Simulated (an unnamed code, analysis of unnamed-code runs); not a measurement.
# Ge3N4 (P6_3/m), V_N hop (2.9 Å): attempt frequency at charge +3, part 2 of 2

Aim: the prefactor of a hop in Ge3N4 (P6_3/m) (V_N hop (2.9 Å), charge +3) from the modes of the moving atom at the start and at the top of a path found beforehand. Model: a cell of 56 host atoms with 1 N taken out.

unnamed code; plane-wave PAW DFT, PBEsol; finite-difference force constants of the moving atom alone.

So far. Step 2 (Vibrations of the moving atom at the start point): The three modes are 295, 716 and 807 cm⁻¹: all real, a minimum for this atom with the others held.

### Step 3. Vibrations of the moving atom at the top of the path

The same at the top, where the mode along the path should be imaginary.

qp3.top.modes/input.yaml

```yaml
crystal:
  lattice:
    - [8.05628999, -3.0e-08, 0.0]
    - [-4.02814497, 6.97695181, 0.0]
    - [0.0, 0.0, 12.33873077]
  atoms:
    - { symbol: Ge, position: [0.83208563, 0.23957592, 0.18657647] }
    - { symbol: Ge, position: [0.59380791, 0.83025579, 0.06265225] }
    - { symbol: Ge, position: [0.2355192, 0.40481649, 0.06234204] }
    - { symbol: Ge, position: [0.76007708, 0.59199375, 0.18713268] }
    - { symbol: Ge, position: [0.40681196, 0.16662184, 0.18299162] }
    - { symbol: Ge, position: [0.16440054, 0.75663475, 0.06271057] }
    - { symbol: "N", position: [0.66516989, 0.33201223, 0.19350949] }
    - { symbol: "N", position: [0.33247869, 0.66472555, 0.06158855] }
    - { symbol: "N", position: [0.67271069, 0.97511246, 0.18790404] }
    - { symbol: "N", position: [0.69070805, 0.6651076, 0.06261973] }
    - { symbol: "N", position: [0.97477324, 0.31128689, 0.06252229] }
    - { symbol: "N", position: [0.02279525, 0.69512698, 0.1890555] }
    - { symbol: "N", position: [0.33274947, 0.01971022, 0.06230403] }
    - { symbol: "N", position: [0.30073613, 0.32329858, 0.18611477] }
    - { symbol: Ge, position: [0.85515088, 0.25382196, 0.43507851] }
    - { symbol: Ge, position: [0.59721685, 0.83860267, 0.31373474] }
    - { symbol: Ge, position: [0.24406813, 0.40908415, 0.30880311] }
    - { symbol: Ge, position: [0.74398992, 0.59422219, 0.43653423] }
    - { symbol: Ge, position: [0.4269559, 0.1751845, 0.41719639] }
    - { symbol: Ge, position: [0.15833646, 0.75056038, 0.31594131] }
    - { symbol: "N", position: [0.6737714, 0.33372164, 0.44729768] }
    - { symbol: "N", position: [0.33480449, 0.66639424, 0.32820094] }
    - { symbol: "N", position: [0.71262364, 0.9910047, 0.43700924] }
    - { symbol: "N", position: [0.67259977, 0.65504274, 0.31085237] }
    - { symbol: "N", position: [0.98587586, 0.32766552, 0.30927893] }
    - { symbol: "N", position: [0.00587083, 0.70386628, 0.43980907] }
    - { symbol: "N", position: [0.33585832, 0.01391254, 0.30687247] }
    - { symbol: "N", position: [0.29500372, 0.30416288, 0.43502675] }
    - { symbol: Ge, position: [0.85495293, 0.25407428, 0.69003199] }
    - { symbol: Ge, position: [0.59936393, 0.86232095, 0.56253869] }
    - { symbol: Ge, position: [0.29666483, 0.42012444, 0.56211302] }
    - { symbol: Ge, position: [0.74464652, 0.59530538, 0.68868401] }
    - { symbol: Ge, position: [0.42700942, 0.17642385, 0.70745642] }
    - { symbol: Ge, position: [0.10766494, 0.66377612, 0.56289599] }
    - { symbol: "N", position: [0.67449011, 0.33504859, 0.6788906] }
    - { symbol: "N", position: [0.7098145, 0.99117626, 0.68829362] }
    - { symbol: "N", position: [0.62294587, 0.63419381, 0.5627071] }
    - { symbol: "N", position: [1.02513723, 0.37999458, 0.56269699] }
    - { symbol: "N", position: [0.00696566, 0.70565531, 0.68568414] }
    - { symbol: "N", position: [0.35730611, -0.19100372, 0.55509087] }
    - { symbol: "N", position: [0.29474675, 0.30489326, 0.68954633] }
    - { symbol: Ge, position: [0.83206096, 0.2396829, 0.93850966] }
    - { symbol: Ge, position: [0.59671062, 0.83887, 0.81155629] }
    - { symbol: Ge, position: [0.24417221, 0.40986859, 0.81565142] }
    - { symbol: Ge, position: [0.7600233, 0.59232828, 0.9380678] }
    - { symbol: Ge, position: [0.40712604, 0.16710918, 0.94180988] }
    - { symbol: Ge, position: [0.15842734, 0.75159472, 0.80969527] }
    - { symbol: "N", position: [0.66546149, 0.33248745, 0.93190997] }
    - { symbol: "N", position: [0.33447501, 0.66718552, 0.79330312] }
    - { symbol: "N", position: [0.67227013, 0.97522031, 0.93733292] }
    - { symbol: "N", position: [0.67284972, 0.65590306, 0.81436743] }
    - { symbol: "N", position: [0.98584029, 0.32743862, 0.81577751] }
    - { symbol: "N", position: [0.02286428, 0.69563277, 0.93622257] }
    - { symbol: "N", position: [0.33696466, 0.01460795, 0.81774519] }
    - { symbol: "N", position: [0.30106889, 0.32401717, 0.93832431] }
  symmetry: { detect: false }
total_charge: 3
basis:
  ecutwfc: 420
  xc_grid: 2
hamiltonian:
  xc: pbesol
kpoints:
  mp_grid: { grid: [1, 1, 1], shift: [0.25, 0.25, 0.25] }
scf:
  occupations: { method: fermi_dirac, width: 0.01 }
  max_iter: 150
phonons:
  supercell: [1, 1, 1]
  displaced_sites: [39]
  amplitude: 0.02
```

Launch:

```console
$ dft run input.yaml --threads 4 --pin off --max-ram 14131MiB --backend cpu --events-out ev --progress --plain --runs-dir out
```

Numbers of over 12 decimals in the logs are rounded to 6 here.

Output:

```text
[...]
Crystal: 55 atoms, lattice volume = 693.540 Å³
Basis set: ecut = 420 eV, 13655 PW (Γ), exchange–correlation on 108×108×180 points (8 copies of the dense FFT grid, shifted against one another)
Bands: 299, of which v1, the nominal top of the filled ones, is band 244 counted from 1 (243 counted from 0)
Symmetry: 1 space group operations
k-points: 1
[...]
SCF iter   1: F=—  HF=-113849.475395 eV  |F-HF|=—  |Δ(HF+E_count)|=         —  Δρ=2.39e-2  dr2=5.47e0  ethr=1.77e-3  ⟨swp⟩=6.0  Hψ=1062  notcnv=0  defer=29
[...]
SCF iter  15: F=-113847.543487 eV  HF=-113847.543487 eV  |F-HF|=5.82e-11  |Δ(HF+E_count)|=   1.92e-9  Δρ=2.86e-7  dr2=7.33e-10  ethr=1.00e-12  ⟨swp⟩=13.0  Hψ=1471  notcnv=0
SCF 1 converged in 15 iterations: F = -113847.543487 eV  dr2 = 7.33e-10
[...]
SCF iter  11: F=-113847.534040 eV  HF=-113847.534040 eV  |F-HF|=0.00e0  |Δ(HF+E_count)|=  1.89e-10  Δρ=9.26e-8  dr2=7.88e-11  ethr=1.00e-12  ⟨swp⟩=4.0  Hψ=866  notcnv=0
SCF 2 converged in 11 iterations: F = -113847.534040 eV  dr2 = 7.88e-11
[...]
SCF iter   7: F=-113847.535179 eV  HF=-113847.535179 eV  |F-HF|=0.00e0  |Δ(HF+E_count)|=  4.37e-11  Δρ=8.57e-8  dr2=4.97e-11  ethr=1.00e-12  ⟨swp⟩=4.0  Hψ=879  notcnv=0
SCF 3 converged in 7 iterations: F = -113847.535179 eV  dr2 = 4.97e-11
[...]
SCF iter  11: F=-113847.541721 eV  HF=-113847.541721 eV  |F-HF|=8.73e-11  |Δ(HF+E_count)|=  1.46e-10  Δρ=6.39e-8  dr2=3.49e-11  ethr=1.00e-12  ⟨swp⟩=4.0  Hψ=882  notcnv=0
SCF 4 converged in 11 iterations: F = -113847.541721 eV  dr2 = 3.49e-11
[...]
SCF iter   7: F=-113847.542183 eV  HF=-113847.542183 eV  |F-HF|=4.37e-11  |Δ(HF+E_count)|=  7.28e-11  Δρ=1.07e-7  dr2=6.94e-11  ethr=1.00e-12  ⟨swp⟩=4.0  Hψ=887  notcnv=0
SCF 5 converged in 7 iterations: F = -113847.542183 eV  dr2 = 6.94e-11
[...]
SCF iter  10: F=-113847.543870 eV  HF=-113847.543870 eV  |F-HF|=0.00e0  |Δ(HF+E_count)|=  1.02e-10  Δρ=8.15e-8  dr2=4.43e-11  ethr=1.00e-12  ⟨swp⟩=4.0  Hψ=849  notcnv=0
SCF 6 converged in 10 iterations: F = -113847.543870 eV  dr2 = 4.43e-11
[...]
SCF iter   7: F=-113847.542466 eV  HF=-113847.542466 eV  |F-HF|=4.37e-11  |Δ(HF+E_count)|=  7.28e-11  Δρ=1.02e-7  dr2=7.78e-11  ethr=1.00e-12  ⟨swp⟩=3.0  Hψ=920  notcnv=0
SCF 7 converged in 7 iterations: F = -113847.542466 eV  dr2 = 7.78e-11
SCF converged after 15 iterations
Free energy (F): -113847.543487 eV
[...]
Internal energy: -113847.543487 eV  (E = F + TS)
E sigma→0 (E₀):  -113847.543487 eV
Fermi energy:    8.836191 eV
[...]
--- Forces (eV/Å), atoms counted from 1 ---
  atom   1  Ge    -0.00003545     0.00234509     0.00054905
  atom   2  Ge     0.00105620     0.00003809    -0.00395115
  [... 16 atoms left out ...]
  atom  19  Ge    -0.00466660    -0.01317855     0.00670110
  [... 3 atoms left out ...]
  atom  23  N     -0.00344969     0.00079899    -0.00075493
  [... 2 atoms left out ...]
  atom  26  N     -0.00047630    -0.00009038     0.00126622
  [... 3 atoms left out ...]
  atom  30  Ge     0.01410966     0.00334877    -0.01747990
  [... 2 atoms left out ...]
  atom  33  Ge    -0.00100800    -0.02092098    -0.01041644
  atom  34  Ge     0.00602142     0.00267334    -0.02062368
  [... 1 atom left out ...]
  atom  36  N     -0.00385590     0.00298529     0.00123455
  [... 2 atoms left out ...]
  atom  39  N      0.00019686     0.00629811     0.00040718
  atom  40  N     -0.02528751    -0.01252055     0.03480864
  [... 8 atoms left out ...]
  atom  49  N      0.00031726    -0.00077930     0.01027321
  [... 6 atoms left out ...]
  max |Σ_I F_I| component: 2.49e-6 eV/Å
--- Band table (eV) ---
[...]
transpose residual: 1.3e-2 eV/Å²
[...]
frequencies among the named sites at Γ of the cell (cm⁻¹): -159.89 177.32 1018.02
  unstable modes among the named sites: 1
  frequencies as built, with no sum rule (cm⁻¹): -159.90 177.32 1018.02
  zero-point energy: 0.074102 eV/cell   skipped modes (ω ≤ 0): 1, of them read as no rigid motion or as one in doubt: 1 (1.000e0 modes/cell left out, lowest -159.89 cm⁻¹)
[...]
```

Run time: 78 s. Hardware: 4 threads of Arm Neoverse V2, shared host; peak memory 1.4 GiB; 5 min of CPU time.

This step gave:

- free energy: -113847.5435 eV
- frequencies of moving atom: -159.9, 177.3, 1018 cm⁻¹ (negative: imaginary)

The three modes are 160i, 177 and 1018 cm⁻¹: one imaginary, a saddle of first order for this atom with the others held.

### Step 4. Attempt frequency and hop rate

Analysis of the runs above: harmonic transition-state theory from the moving atom's modes alone (Vineyard), PBEsol.

It gives:

```
attempt frequency : 28.30 THz
```

The hop rate by temperature:

| temperature (K) | hop rate (1/s) |
| --- | --- |
| 200 | 5.3e-68 |
| 300 | 4.3e-41 |
| 400 | 1.2e-27 |
| 600 | 3.5e-14 |
| 800 | 1.9e-7 |
| 1000 | 0.00202 |

### Step 5. Results

- attempt frequency (attempt frequency and hop rate): 28.3 THz

The attempt frequency, the product of the three frequencies at the start over that of the two real ones at the top (Vineyard), is 28.3 THz. With the barrier of 3.20 eV it gives 3.5e-14 hops a second at 600 K along this one path; equivalent neighbouring sites multiply that. The host's atoms were held, though they move along the path too, so the prefactor is rough. What this leaves open: one k-point off the zone centre stands for the whole zone; periodic copies of the defect are only 8.1 Å apart.

[Logs are printed without paths, hosts, clocks, repeated set-up lines and the standing remarks that a program may print on its own settings, such as how far it seeks lower states.]

[Hosts, paths, dates, database ids (printed as entryN), source tags and the programs' standing remarks are cut or masked in the printed files.]
